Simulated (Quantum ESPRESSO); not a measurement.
# BiClO (P4/nmm): phonons by level of theory, part 3 of 6

Wanted: the same phonon run on BiClO (P4/nmm) at several levels.

Quantum ESPRESSO 7.5; DFT LDA, scalar-relativistic, plane waves, PseudoDojo norm-conserving pseudopotentials.

So far. Step 5 (Zone-centre response): The acoustic modes at Γ come out as far as 1.6 cm⁻¹ from zero, where they should vanish, a small numerical error; the Born charges miss their sum rule by 0.13 e, too much: mesh or cutoff is short for the field response. Step 6 (Modes with the sum rule): The rule moves no optical mode by more than 0.1 cm⁻¹.

### Step 7. The LO-TO splitting (1 0 0)

A longitudinal polar mode sets up a macroscopic field that stiffens it; the term hangs on the direction from which q goes to zero.

Contents of dynmat.in:

```
&INPUT
  fildyn = 'g.dyn'
  asr    = 'crystal'
  fileig = 'dynmat.eig'
  q(1)   = 1.0
  q(2)   = 0.0
  q(3)   = 0.0
/
```

Started as:

```
$ dynmat.x -in dynmat.in > dynmat.out
```

The log of the run:

```text
[banner, memory and clock lines left out]
Program DYNMAT v.7.5

     Reading Dynamical Matrix from file g.dyn
     ...Force constants read
     ...epsilon and Z* read
     Acoustic Sum Rule: || Z*(ASR) - Z*(orig)|| =    6.213687E-02
     Acoustic Sum Rule: ||dyn(ASR) - dyn(orig)||=    7.007670E-05

     Polarizability (A^3 units)
     multiply by 0.350520 for Clausius-Mossotti correction
        50.423303    0.000000    0.000000
         0.000000   50.423303    0.000000
         0.000000    0.000000   40.580742

     IR activities are in (D/A)^2/amu units

# mode   [cm-1]    [THz]      IR
    1     -0.00   -0.0000    0.0000
    2      0.00    0.0000    0.0000
    3      0.00    0.0000    0.0000
    4     77.00    2.3084    0.0000
    5     77.00    2.3084    0.0000
    6    101.79    3.0515   15.5461
    7    133.37    3.9985    6.6241
    8    150.02    4.4974    0.0000
    9    155.74    4.6690    0.0000
   10    155.74    4.6690    0.0000
   11    173.50    5.2015    2.5751
   12    196.96    5.9046    0.0000
   13    306.60    9.1917   28.1405
   14    403.20   12.0875    0.0000
   15    447.37   13.4118   41.1116
   16    454.78   13.6340    0.0000
   17    454.78   13.6340    0.0000
   18    476.68   14.2906   14.1753

[end of the log left out, with the tail of the file of modes that dynmat.x writes under the same name]
```

Run time: 0.47 s. Hardware: 1 thread of Arm Neoverse V2, shared host.

Numbers from this step:

```
highest mode moved by the LO-TO term : 447.4 cm⁻¹
```

Zone-centre frequencies as printed; negative means imaginary. Modes:

```
mode  frequency (cm⁻¹)
   1                 0
   2                 0
   3                 0
   4                77
   5                77
   6             101.8
   7             133.4
   8               150
   9             155.7
  10             155.7
  11             173.5
  12               197
  13             306.6
  14             403.2
  15             447.4
  16             454.8
  17             454.8
  18             476.7
```

The field moves 2 modes; the highest of them now lies at 447 cm⁻¹, where the highest that moved away lay at 307.

### Step 8. Modes along a direction of q (0 0 1)

Contents of dynmat.in:

```
&INPUT
  fildyn = 'g.dyn'
  asr    = 'crystal'
  fileig = 'dynmat.eig'
  q(1)   = 0.0
  q(2)   = 0.0
  q(3)   = 1.0
/
```

Started as:

```
$ dynmat.x -in dynmat.in > dynmat.out
```

The log of the run:

```text
[banners, grids, parts of the stress and lines that vanish by symmetry left out]
[banner, memory and clock lines left out]
Program DYNMAT v.7.5

     Reading Dynamical Matrix from file g.dyn
     ...Force constants read
     ...epsilon and Z* read
     Acoustic Sum Rule: || Z*(ASR) - Z*(orig)|| =    6.213687E-02
     Acoustic Sum Rule: ||dyn(ASR) - dyn(orig)||=    7.007670E-05

     Polarizability (A^3 units)
     multiply by 0.350520 for Clausius-Mossotti correction
        50.423303    0.000000    0.000000
         0.000000   50.423303    0.000000
         0.000000    0.000000   40.580742

     IR activities are in (D/A)^2/amu units

# mode   [cm-1]    [THz]      IR
    1     -0.00   -0.0000    0.0000
    2     -0.00   -0.0000    0.0000
[...]
17    454.78   13.6340    0.0000
   18    530.04   15.8902   16.6837

[end of the log left out, with the tail of the file of modes that dynmat.x writes under the same name]
```

The job ended after 0.47 s (1 thread).

Read from the output:

```
highest mode moved by the LO-TO term : 530.0 cm⁻¹
```

Zone-centre frequencies as printed; negative means imaginary. Modes:

```
mode  frequency (cm⁻¹)
   1                 0
   2                 0
   3                 0
   4                77
   5                77
   6             101.8
   7             101.8
   8               150
   9             155.7
  10             155.7
  11             189.8
  12               197
  13             306.6
  14             306.6
  15             403.2
  16             454.8
  17             454.8
  18               530
```

The field moves 2 modes; the highest of them now lies at 530 cm⁻¹, where the highest that moved away lay at 477.

### Step 9. Modes along a direction of q (1 1 1)

Contents of dynmat.in:

```
&INPUT
  fildyn = 'g.dyn'
  asr    = 'crystal'
  fileig = 'dynmat.eig'
  q(1)   = 1.0
  q(2)   = 1.0
  q(3)   = 1.0
/
```

Started as:

```
$ dynmat.x -in dynmat.in > dynmat.out
```

The log of the run:

```text
[banners, grids, parts of the stress and lines that vanish by symmetry left out]
[banner, memory and clock lines left out]
Program DYNMAT v.7.5

     Reading Dynamical Matrix from file g.dyn
     ...Force constants read
     ...epsilon and Z* read
     Acoustic Sum Rule: || Z*(ASR) - Z*(orig)|| =    6.213687E-02
     Acoustic Sum Rule: ||dyn(ASR) - dyn(orig)||=    7.007670E-05

     Polarizability (A^3 units)
     multiply by 0.350520 for Clausius-Mossotti correction
        50.423303    0.000000    0.000000
         0.000000   50.423303    0.000000
         0.000000    0.000000   40.580742

     IR activities are in (D/A)^2/amu units

# mode   [cm-1]    [THz]      IR
    1     -0.00   -0.0000    0.0000
    2      0.00    0.0000    0.0000
[...]
17    454.78   13.6340    0.0000
   18    506.53   15.1855   19.3838

[end of the log left out, with the tail of the file of modes that dynmat.x writes under the same name]
```

The job ended after 0.47 s (1 thread).

Read from the output:

```yaml
highest_mode_moved_by_the_lo_to_term: 506.5 cm⁻¹
```

Zone-centre frequencies as printed; negative means imaginary. Modes:

```
mode  frequency (cm⁻¹)
   1                 0
   2                 0
   3                 0
   4                77
   5                77
   6             101.8
   7             126.5
   8               150
   9             155.7
  10             155.7
  11             177.4
  12               197
  13             306.6
  14             394.1
  15             403.2
  16             454.8
  17             454.8
  18             506.5
```

The field moves 4 modes; the highest of them now lies at 506 cm⁻¹, where the highest that moved away lay at 477.

### Step 10. Relaxation, PBE, PseudoDojo NC

Each level has its own equilibrium cell, and frequencies belong to that cell.

The potential files change with the level, under the same file names as before.

This step: DFT PBE, scalar-relativistic, plane waves, PseudoDojo norm-conserving pseudopotentials (Quantum ESPRESSO 7.5).

Contents of relax.in:

```
&CONTROL
  calculation   = 'vc-relax'
  prefix        = 'x'
  outdir        = './tmp'
  pseudo_dir    = './pseudo'
  tprnfor       = .true.
  tstress       = .true.
  forc_conv_thr = 2.0d-05
  etot_conv_thr = 1.0d-07
  nstep         = 40
/
&SYSTEM
  ibrav       = 0
  nat         = 6
  ntyp        = 3
  ecutwfc     = 101
  occupations = 'fixed'
  nbnd        = 30
/
&ELECTRONS
  conv_thr         = 1.0d-11
  mixing_beta      = 0.7
  electron_maxstep = 100
/
&IONS
/
&CELL
  press_conv_thr = 0.2
/
ATOMIC_SPECIES
 Bi    208.9804  Bi.upf
 Cl     35.4500  Cl.upf
 O      15.9990  O.upf
CELL_PARAMETERS angstrom
     3.854289114    0.000000000    0.000000000
     0.000000000    3.854289114    0.000000000
     0.000000000    0.000000000    7.173950413
ATOMIC_POSITIONS crystal
 Bi     0.500000000   0.000000000   0.324963309
 Bi     0.000000000   0.500000000   0.675036691
 Cl     0.000000000   0.500000000   0.144474691
 Cl     0.500000000   0.000000000   0.855525309
 O      0.000000000   0.000000000   0.500000000
 O      0.500000000   0.500000000   0.500000000
K_POINTS automatic
 4 4 2 0 0 0
```

Started as:

```
$ OMP_NUM_THREADS=1 mpirun -n 8 pw.x -nk 8 -in relax.in > relax.out
```

The log of the run:

```text
[banners, grids, parts of the stress and lines that vanish by symmetry left out]
[banner, memory and clock lines left out]
Program PWSCF v.7.5

[...]
kinetic-energy cutoff     =     101.0000  Ry
     charge density cutoff     =     404.0000  Ry
     scf convergence threshold =      1.0E-11
[...]
energy convergence thresh.=      1.0E-07
     force convergence thresh. =      2.0E-05
     press convergence thresh. =      2.0E-01
     Exchange-correlation= PBE
                           (   1   4   3   4   0   0   0)
[...]
16 Sym. Ops., with inversion, found ( 8 have fractional translation)
[...]
number of k points=    12
[...]
End of self-consistent calculation
[...]
highest occupied, lowest unoccupied level (ev):     8.6247   11.3792
!    total energy              =    -460.15495756 Ry
[...]
convergence has been achieved in  16 iterations
[...]
kinetic-energy cutoff     =     101.0000  Ry
     charge density cutoff     =     404.0000  Ry
     scf convergence threshold =      3.4E-13
[...]
press convergence thresh. =      2.0E-01
     Exchange-correlation= PBE
                           (   1   4   3   4   0   0   0)
[...]
16 Sym. Ops., with inversion, found ( 8 have fractional translation)
[...]
number of k points=    12
[...]
End of self-consistent calculation
[...]
highest occupied, lowest unoccupied level (ev):     6.3106    8.9696
!    total energy              =    -460.17226976 Ry
[...]
convergence has been achieved in  19 iterations
[...]
atom    5 type  3   force =     0.00000000    0.00000000    0.00000000
     atom    6 type  3   force =     0.00000000    0.00000000    0.00000000
     Total force =     0.000022     Total SCF correction =     0.000002
[...]
total   stress  (Ry/bohr**3)                   (kbar)     P=        0.07
[...]
XML data file, charge density, pseudopotentials, collected wavefunctions
```

Wall time 4.5 min (8 MPI ranks).

The steps of the relaxation:

```
step  energy less that of the first step (eV)  largest force (eV/Å)  pressure (GPa)  volume (Å³)
   1                                   0.0000                0.4493            7.85       106.57
   2                                  -0.1460                0.1916            2.94       110.89
   3                                  -0.1802                0.3528            0.56       113.78
   4                                  -0.1891                0.2791           -0.11       115.02
   5                                  -0.1959                0.1290           -0.34       116.01
   6                                  -0.1999                0.1456           -0.21       116.41
   7                                  -0.2047                0.1703            0.08       116.76
   8                                  -0.2110                0.2497            0.37       117.25
   9                                  -0.2193                0.2589            0.59       118.07
  10                                  -0.2284                0.1670            0.62       119.57
  11                                  -0.2331                0.0331            0.34       121.41
  12                                  -0.2344                0.0280            0.08       122.67
  13                                  -0.2348                0.0291           -0.04       123.56
  14                                  -0.2350                0.0259           -0.07       124.16
  15                                  -0.2352                0.0181           -0.05       124.51
  16                                  -0.2352                0.0085           -0.01       124.55
  17                                  -0.2353                0.0057            0.01       124.36
  18                                  -0.2353                0.0018            0.01       124.20
  19                                  -0.2353                0.0004            0.00       124.17
  20                                  -0.2355                0.0004            0.01       124.17
```

```
     cell as run  before  after   change
           a (Å)   3.854  3.916   +1.6 %
           b (Å)   3.854  3.916   +1.6 %
           c (Å)   7.174  8.098  +12.9 %
volume (Å³/atom)   17.76  20.70  +16.5 %
```

The atoms that moved most (Å, as changes of fractional coordinates times the final cell):

```
atom     dx     dy      dz  length
 Cl3  0.000  0.000   0.209   0.209
 Cl4  0.000  0.000  -0.209   0.209
 Bi2  0.000  0.000  -0.136   0.136
 Bi1  0.000  0.000   0.136   0.136
```

Final coordinates:

```xyz
6
Lattice="3.9157 0.0000 0.0000 0.0000 3.9157 0.0000 0.0000 0.0000 8.0984" Properties=species:S:1:pos:R:3 pbc="T T T"
Bi    1.9578    0.0000    2.7678
Bi    0.0000    1.9578    5.3306
Cl    0.0000    1.9578    1.3789
Cl    1.9578    0.0000    6.7196
O     0.0000    0.0000    4.0492
O     1.9578    1.9578    4.0492
```

Numbers from this step:

```yaml
volume_per_atom: 20.70 Å³
pressure: 0.007000 GPa
gap_on_the_k_mesh: 2.659 eV
```

The volume changes by +16.5 % from the cell with which this run began.

### Step 11. Ground state, PBE, PseudoDojo NC

Contents of scf.in:

```
&CONTROL
  calculation = 'scf'
  prefix      = 'x'
  outdir      = './tmp'
  pseudo_dir  = './pseudo'
  tprnfor     = .true.
  tstress     = .true.
/
&SYSTEM
  ibrav       = 0
  nat         = 6
  ntyp        = 3
  ecutwfc     = 84.0
  occupations = 'fixed'
  nbnd        = 30
/
&ELECTRONS
  conv_thr         = 1.0d-12
  mixing_beta      = 0.7
  electron_maxstep = 100
/
ATOMIC_SPECIES
 Bi    208.9804  Bi.upf
 Cl     35.4500  Cl.upf
 O      15.9990  O.upf
CELL_PARAMETERS angstrom
     3.915690335    0.000000000    0.000000000
     0.000000000    3.915690335    0.000000000
     0.000000000    0.000000000    8.098447658
ATOMIC_POSITIONS crystal
 Bi     0.500000000   0.000000000   0.341772822
 Bi     0.000000000   0.500000000   0.658227178
 Cl     0.000000000   0.500000000   0.170263591
 Cl     0.500000000   0.000000000   0.829736409
 O      0.000000000   0.000000000   0.500000000
 O      0.500000000   0.500000000   0.500000000
K_POINTS automatic
 4 4 2 0 0 0
```

Started as:

```
$ OMP_NUM_THREADS=1 mpirun -n 8 pw.x -nk 8 -in scf.in > scf.out
```

The log of the run:

```text
[banners, grids, parts of the stress and lines that vanish by symmetry left out]
[banner, memory and clock lines left out]
Program PWSCF v.7.5

[...]
kinetic-energy cutoff     =      84.0000  Ry
     charge density cutoff     =     336.0000  Ry
     scf convergence threshold =      1.0E-12
[...]
Exchange-correlation= PBE
                           (   1   4   3   4   0   0   0)
[...]
16 Sym. Ops., with inversion, found ( 8 have fractional translation)
[...]
number of k points=    12
[...]
End of self-consistent calculation
[...]
highest occupied, lowest unoccupied level (ev):     6.3106    8.9696
!    total energy              =    -460.17223422 Ry
[...]
convergence has been achieved in  18 iterations
[...]
atom    1 type  1   force =     0.00000000    0.00000000   -0.00001467
     atom    2 type  1   force =     0.00000000    0.00000000    0.00001467
     atom    3 type  2   force =     0.00000000    0.00000000   -0.00000475
     atom    4 type  2   force =     0.00000000    0.00000000    0.00000475
     atom    5 type  3   force =     0.00000000    0.00000000    0.00000000
     atom    6 type  3   force =     0.00000000    0.00000000    0.00000000
     Total force =     0.000022     Total SCF correction =     0.000000
[...]
total   stress  (Ry/bohr**3)                   (kbar)     P=       -0.04
[...]
XML data file, charge density, pseudopotentials, collected wavefunctions
```

It took 19 s on 8 MPI ranks.

Numbers from this step:

```yaml
pressure: -0.004 GPa
```

### Step 12. Zone-centre response, PBE, PseudoDojo NC

It starts from a fresh copy of the ground state of step 11.

Contents of ph.in:

```
phonons
&INPUTPH
  prefix = 'x'
  outdir = './tmp'
  fildyn = 'g.dyn'
  tr2_ph = 1.0d-18
  epsil  = .true.
/
0.000000000000 0.000000000000 0.000000000000
```

Started as:

```
$ OMP_NUM_THREADS=1 mpirun -n 8 ph.x -nk 8 -in ph.in > ph.out
```

The log of the run:

```text
[banners, grids, parts of the stress and lines that vanish by symmetry left out]
[banner, memory and clock lines left out]
Program PHONON v.7.5

[...]
Exchange-correlation= PBE
                           (   1   4   3   4   0   0   0)
[...]
kinetic-energy cut-off    =      84.0000  Ry
     charge density cut-off    =     336.0000  Ry
     convergence threshold     =      1.0E-18
[...]
Exchange-correlation= PBE
                           (   1   4   3   4   0   0   0)
[...]
q = (   0.0000000   0.0000000   0.0000000 )
     17 Sym.Ops. (with q -> -q+G )
     G cutoff =  466.0086  (  87241 G-vectors)     FFT grid: ( 48, 48, 90)
     number of k points=    12
[...]
Mode symmetry, D_4h(4/mmm) point group:
[...]
Dielectric constant
[...]
End of electric fields calculation
          Dielectric constant in cartesian axis
          (       6.305598289       0.000000000       0.000000000 )
[...]
freq (   12) =       5.466944 [THz] =     182.357634 [cm-1]
     freq (   13) =       8.438972 [THz] =     281.493797 [cm-1]
     freq (   14) =       8.438972 [THz] =     281.493797 [cm-1]
     freq (   15) =      11.414635 [THz] =     380.751249 [cm-1]
     freq (   16) =      13.081127 [THz] =     436.339444 [cm-1]
     freq (   17) =      13.081127 [THz] =     436.339444 [cm-1]
     freq (   18) =      14.229162 [THz] =     474.633769 [cm-1]
[...]
Mode symmetry, D_4h(4/mmm) point group:
     freq (   1-   2) =          3.8  [cm-1]   --> E_u  X_5' M_5'  I
     freq (   3-   3) =         12.4  [cm-1]   --> A_2u X_4' M_4'  I
     freq (   4-   5) =         62.9  [cm-1]   --> E_g  X_5  M_5   R
     freq (   6-   7) =         66.9  [cm-1]   --> E_u  X_5' M_5'  I
     freq (   8-   9) =        106.3  [cm-1]   --> E_g  X_5  M_5   R
     freq (  10-  10) =        131.6  [cm-1]   --> A_1g X_1  M_1   R
     freq (  11-  11) =        135.3  [cm-1]   --> A_2u X_4' M_4'  I
     freq (  12-  12) =        182.4  [cm-1]   --> A_1g X_1  M_1   R
     freq (  13-  14) =        281.5  [cm-1]   --> E_u  X_5' M_5'  I
     freq (  15-  15) =        380.8  [cm-1]   --> B_1g X_2  M_2   R
     freq (  16-  17) =        436.3  [cm-1]   --> E_g  X_5  M_5   R
     freq (  18-  18) =        474.6  [cm-1]   --> A_2u X_4' M_4'  I
```

Wall time 13 min (8 MPI ranks).

Numbers from this step:

- miss of the charge sum rule: 0.09752 e
- largest acoustic frequency at the zone centre before the sum rule: 12.35 cm⁻¹
- highest optical zone-centre mode (no LO-TO term): 474.6 cm⁻¹
- lowest optical zone-centre mode: 62.87 cm⁻¹
- mean high-frequency dielectric constant: 5.570
- largest Born charge in size (third of the trace): 4.509 e

Born charge (rows field, columns displacement), before the sum rule (e), principal values of the symmetric part by kind of site:

```
atom  atoms with these values    low  middle   high   mean
 Bi1                        2   2.72    5.40   5.40   4.51
 Cl3                        2  -2.14   -2.14  -1.08  -1.79
  O5                        2  -3.31   -3.31  -1.65  -2.75
```

In full for Bi1:

```
5.40 0.00 0.00
0.00 5.40 0.00
0.00 0.00 2.72
```

The acoustic modes at Γ come out as far as 12.3 cm⁻¹ from zero, where they should vanish, a sizeable error of basis and grid; the Born charges miss their sum rule by 0.098 e, too much: mesh or cutoff is short for the field response.

[end of part 3 of 6]

[Host names and launcher messages were left out of these logs when they were recorded.]

[Logs are printed without paths, hosts, clocks, repeated set-up lines and the standing remarks that a program may print on its own settings, such as how far it seeks lower states.]

[Hosts, paths, dates, database ids (printed as entryN), source tags and the programs' standing remarks are cut or masked in the printed files.]
